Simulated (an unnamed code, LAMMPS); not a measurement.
# Settings and their price: glassy CaAl2Si6O16 (125 atoms)

Density of this cell: 2.65 g/cm³. The cell holds 125 atoms: 10 Al, 5 Ca, 80 O and 30 Si. Its edges and angles: a = 11.753 Å, b = 11.753 Å, c = 11.753 Å, α = 90.0°, β = 90.0°, γ = 90.0°. 125 atoms (10 Al, 5 Ca, 80 O, 30 Si) placed at random at 2.61 g/cm³, melted at 4500 K for 20 ps at fixed volume with the Morse and Coulomb pair potential with partial charges (Pedone, Malavasi, Menziani, Cormack and Segre, J. Phys. Chem. B 110, 11780 (2006)). Quenched from 4500 K to 300 K at 10 K/ps and fixed volume, held 20 ps at zero pressure.

Geometry: as built.

Reference run: Kohn-Sham DFT, PBE, PAW (set soft_2), plane waves (unnamed code), cutoff 420 eV, Γ point, fixed occupations.

* r.m.s. force component: 1.221 eV/Å
* pressure: 7.382 GPa
* gap (highest filled to lowest empty level): 3.451 eV
* SCF cycles: 9
* time: 10 s on 8 threads of Intel Xeon 6975P-C (Granite Rapids), shared host

Q: Estimate how much each variant changes the results, and its time and memory.
- norm-conserving potentials (1240 eV)
- functional HSE06
- cutoff 500 eV
- k-mesh 2×2×2
- scf.mixing.algorithm = "broyden", scf.mixing.beta = 0.2, scf.mixing.preconditioner = "local_kerker", scf.occupations.method = "cold" and scf.occupations.width = 0.05

Differences are against the plane-wave reference (Kohn-Sham DFT, PBE, PAW (set soft_2), plane waves), whose r.m.s. force component is 1.22 eV/Å. Energies are set beside the reference only for runs with its functional, potentials and electron count. The program adds a Pulay correction for the finite basis to its stress, so pressure follows the cutoff otherwise than in a code without one. Times are for 8 threads of Intel Xeon 6975P-C (Granite Rapids), shared host. The reference's time includes grids, which some other runs skip.

| run | Δ force, r.m.s. (meV/Å) | share of r.m.s. force (%) | Δ energy (meV/atom) | Δ pressure (GPa) | Δ gap (eV) | cycles | time | host memory (GiB) |
| --- | --- | --- | --- | --- | --- | --- | --- | --- |
| reference | - | - | - | - | - | 9 | 10 s | 2.4 |
| norm-conserving potentials (1240 eV) | 16.2 | 1.33 | - | 0.055 | 0.0028 | 13 | 49 s | 8.7 |
| functional HSE06 | 160 | 13.1 | - | -4.83 | 1.64 | 16 | 2.4 min | 6.3 |
| cutoff 500 eV | 0.678 | 0.0556 | -3.44 | 0.0197 | 0.001 | 9 | 12 s | 3.1 |
| k-mesh 2×2×2 | 1.31 | 0.108 | -0.556 | 0.0081 | -2.0e-4 | 9 | 95 s | 12 |
| scf.mixing.algorithm = "broyden", scf.mixing.beta = 0.2, scf.mixing.preconditioner = "local_kerker", scf.occupations.method = "cold" and scf.occupations.width = 0.05 | 0.028 | 0.0023 | 0 | 0 | 0 | 11 | 10 s | 2.4 |

Among the changes of functional, dispersion, potentials or spin set against this reference, functional HSE06 moves the forces most, by 160 meV/Å r.m.s. (13 %). Among numerical settings the force difference runs from 0.028 meV/Å (scf.mixing.algorithm = "broyden", scf.mixing.beta = 0.2, scf.mixing.preconditioner = "local_kerker", scf.occupations.method = "cold" and scf.occupations.width = 0.05) to 1.3 meV/Å (k-mesh 2×2×2). The gap changes by +1.64 eV with HSE06. 

[Hosts, paths, dates, database ids (printed as entryN), source tags and the programs' standing remarks are cut or masked in the printed files.]
